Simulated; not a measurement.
# H_S in MgS (F-43m): charge-transition levels and formation energies, part 2 of 2

Aim: at which Fermi levels does H_S in MgS (F-43m) change its charge? The model is a cell of 54 host atoms with 1 S taken out and 1 H put in.

Place-levels on r2SCAN runs: charge-transition levels and formation energies with image-charge correction and potential alignment at the atomic sites; PAW set soft_1.

So far. Step 3 (Levels against the band edges, r2SCAN): Under r2SCAN the gap is 4.14 eV, (+2/+1) 0.00 (with band filling), (+1/0) 3.16, (0/−1) 3.19 eV.

**3. Levels against the band edges, r2SCAN (continued)**

Limit set by the element alone; other compounds of these elements are not counted. Chemical potentials from the elements' reference states: S 0.00 eV, Mg -3.29 eV, H 0.00 eV. Formation energy by charge state (S-rich; gap 4.14 eV):

```csv
charge,at valence top (eV),at conduction bottom (eV),correction included (eV)
+2,1.77,10.06,0.02
+1,1.77,5.92,0.13
0,4.94,4.94,0.00
−1,8.12,3.98,0.39
```

(Fermi level (eV), lowest formation energy (eV)): (0.00, 1.77), (0.38, 2.15), (0.75, 2.53), (1.13, 2.90), (1.51, 3.28), (1.88, 3.66), (2.26, 4.04), (2.64, 4.41), (3.01, 4.79), (3.39, 4.73), (3.77, 4.36), (4.14, 3.98)

**4. The same at the relaxations' own k-points**

The relaxations' own energies give the levels at their sampling, for comparison.

levels.relax_mesh.yaml

```yaml
host:
  run: host.relax.run
states: [qm1.relax.run, q0_M1.relax.run, qp1.relax.run, qp2_M1.relax.run]
chemical_potentials:
  S:
    energy: -905.804739
    dataset: "<sha256 of the dataset>"
  H:
    energy: -15.945394
    dataset: "<sha256 of the dataset>"
```

On the command line:

```bash
$ dft place-levels levels.relax_mesh.yaml -- --threads 4 --pin off --max-ram 15073MiB
```

Numbers of over 12 decimals in the logs are rounded to 6 here.

The program printed:

```text
[...]
(+1/0) 3.155 eV above the valence edge, 0.976 eV under the conduction edge; not on the lower envelope
(0/-1) 3.068 eV above the valence edge, 1.063 eV under the conduction edge; not on the lower envelope
[...]
formation energy of charge +2: +1.619 eV with the Fermi level at the valence edge
formation energy of charge +1: +1.619 eV with the Fermi level at the valence edge
formation energy of charge 0: +4.774 eV with the Fermi level at the valence edge
formation energy of charge -1: +7.842 eV with the Fermi level at the valence edge
  edges by r2scan, gap 4.131 eV; the host is sampled to repeats of 12.01 Å
[... the lines on each state left out ...]
```

Elapsed: 0.1 s, on 4 threads of Arm Neoverse V2, shared host.

Levels between neighbouring charges, in eV above the valence top:

```csv
,gap (eV),(+2/+1),(+1/0),(0/−1)
"one point at (¼, ¼, ¼)",4.13,0.00,3.16,3.07
a 2×2×2 shifted mesh,4.14,0.00,3.16,3.19
```

Going from one point at (¼, ¼, ¼) to a 2×2×2 shifted mesh moves the levels that carry no band-filling term by up to 0.12 eV and formation energies against the elements by up to 0.28 eV; band-filling terms, which differ between samplings, are in these energies.

**5. place-levels, PBEsol**

PBEsol on the same structure is run to see how far the result rests on the functional, though not on the errors that semilocal functionals share; the sampling changes too, to one point at (¼, ¼, ¼), so differences hold both changes.

qm1.pbesol/input.yaml

```yaml
crystal:
  checkpoint: "../qm1.relax.run"
  host: checkpoint
total_charge: -1
basis:
  ecutwfc: 420
  xc_grid: 2
hamiltonian:
  xc: pbesol
  pseudopotentials: { kind: paw, paw: { folder: soft_1 }, xc_functional: pbe }
kpoints:
  mp_grid: { grid: [1, 1, 1], shift: [0.25, 0.25, 0.25] }
scf:
  occupations: { method: fermi_dirac, width: 0.01 }
  max_iter: 60
output:
  forces: true
  eigenvalues: true
  charged_corrections:
    epsilon: 4.14
    static_epsilon: 6.73
    defect_position: [0.416667, 0.416667, 0.416667]
  eigenstates: { localisation: true }
  populations: true
  band_densities: [{ bands: [v1, v1] }, { bands: [c1, c1] }]
  write_density: true
  write_potential: true
  volumetric_format: npy
checkpoint:
  write: "../qm1.pbesol.run"
  compress: false
  write_wavefunctions: false
  write_every: 100000
```

Run time: 24 s. Hardware: 4 threads; peak memory 1.9 GiB.

levels.pbesol.yaml

```yaml
host:
  run: host.pbesol.run
states: [qm1.pbesol.run, q0_M1.pbesol.run, qp1.pbesol.run, qp2_M1.pbesol.run]
geometry_from:
  qm1.pbesol.run: qm1.relax.run
  q0_M1.pbesol.run: q0_M1.relax.run
  qp1.pbesol.run: qp1.relax.run
  qp2_M1.pbesol.run: qp2_M1.relax.run
  host.pbesol.run: host.relax.run
chemical_potentials:
  S:
    energy: -884.879195
    dataset: "<sha256 of the dataset>"
  H:
    energy: -15.609228
    dataset: "<sha256 of the dataset>"
```

On the command line:

```bash
$ dft place-levels levels.pbesol.yaml -- --threads 4 --pin off --max-ram 15073MiB
```

The program printed:

```text
[...]
formation energy of charge +2: +1.451 eV with the Fermi level at the valence edge
formation energy of charge +1: +1.451 eV with the Fermi level at the valence edge
formation energy of charge 0: +4.289 eV with the Fermi level at the valence edge
formation energy of charge -1: +6.840 eV with the Fermi level at the valence edge
  edges by pbesol, gap 3.276 eV; the host is sampled to repeats of 12.01 Å
[... the lines on each state left out ...]
```

Elapsed: 0.2 s, on 4 threads.

Under PBEsol the gap is 3.28 eV, (+2/+1) 0.00 (with band filling), (+1/0) 2.84, (0/−1) 2.55 eV; the steps are inverted, so the lowest state changes at (+1/−1) 2.69 eV.

**6. The ladder**

Levels between neighbouring charges, in eV above each run's own valence top:

```csv
,gap (eV),(+2/+1),(+1/0),(0/−1),CPU time a state at this stage (restarts are quicker than cold starts)
"r2SCAN, 2×2×2 shifted mesh",4.14,0.00,3.16,3.19,15 min
"PBEsol on r2SCAN structures, (¼, ¼, ¼)",3.28,0.00,2.84,2.55,2.4 min
```

**7. What came out**

```yaml
gap_of_the_host: 4.14 eV (r2SCAN)
level_plus_2_plus_1: 0.00 eV above the valence top (-0.55 eV above the valence top without the band-filling term)
level_plus_1_over_0: 3.16 eV above the valence top
level_0_minus_1: 3.19 eV above the valence top
lowest_of_the_charges_placed_just_above_the_valence_top_0p02_ev: +1
lowest_of_the_charges_placed_just_below_the_conduction_bottom_0p02_ev: −1
lowest_formation_energy_at_mid_gap_of_the_charges_run_mg_rich: 0.55 eV
lowest_formation_energy_at_mid_gap_of_the_charges_run_s_rich: 3.85 eV
```

Of the charges placed (−1, 0, +1 and +2), the lowest changes at 3.16 eV (+1/0) and 3.19 eV (0/−1) above the valence top, in a gap of 4.14 eV. Charges below −1 were not placed, so these runs say nothing of levels that involve them. States placed: +2 at 1 μB; +1 at 0 μB; 0 at 1 μB; −1 at 0 μB. Other spin states or structures, where not listed, weren't placed. The program finds carriers beyond a band edge of the host and adds a band-filling term at charge +2 (-0.55 eV); steps to such a charge show no bound level, and a defect level inside a band would be read the same way. At charge −1 and 0 the atom put in ends up to 2.5 Å from its starting place, so the name tells the start alone and the levels can join different sites. H is taken at its element; compounds, which aren't counted here, bound the chemical potentials and would shift these formation energies. Going from one point at (¼, ¼, ¼) to a 2×2×2 shifted mesh moves the levels that carry no band-filling term by up to 0.12 eV and formation energies against the elements by up to 0.28 eV; band-filling terms, which differ between samplings, are in these energies. The program doubts the alignment of potentials for at least one state, a sign that the cell is small. Keep in mind: r2SCAN makes the gap too small and tends to spread out bound carriers.

[Logs are printed without paths, hosts, clocks, repeated set-up lines and the standing remarks that a program may print on its own settings, such as how far it seeks lower states.]

[Hosts, paths, dates, database ids (printed as entryN), source tags and the programs' standing remarks are cut or masked in the printed files.]

[Where a table of states has a column of steps, it counts the stored structures, which are thinned; the runs took as many ionic steps or more.]

[A defect's name tells the site on which it was built; relaxed atoms can leave that site.]

[For some hosts the program warned that the k-mesh of the response run may be too coarse for force constants and the static dielectric constant; such warnings are not shown here.]
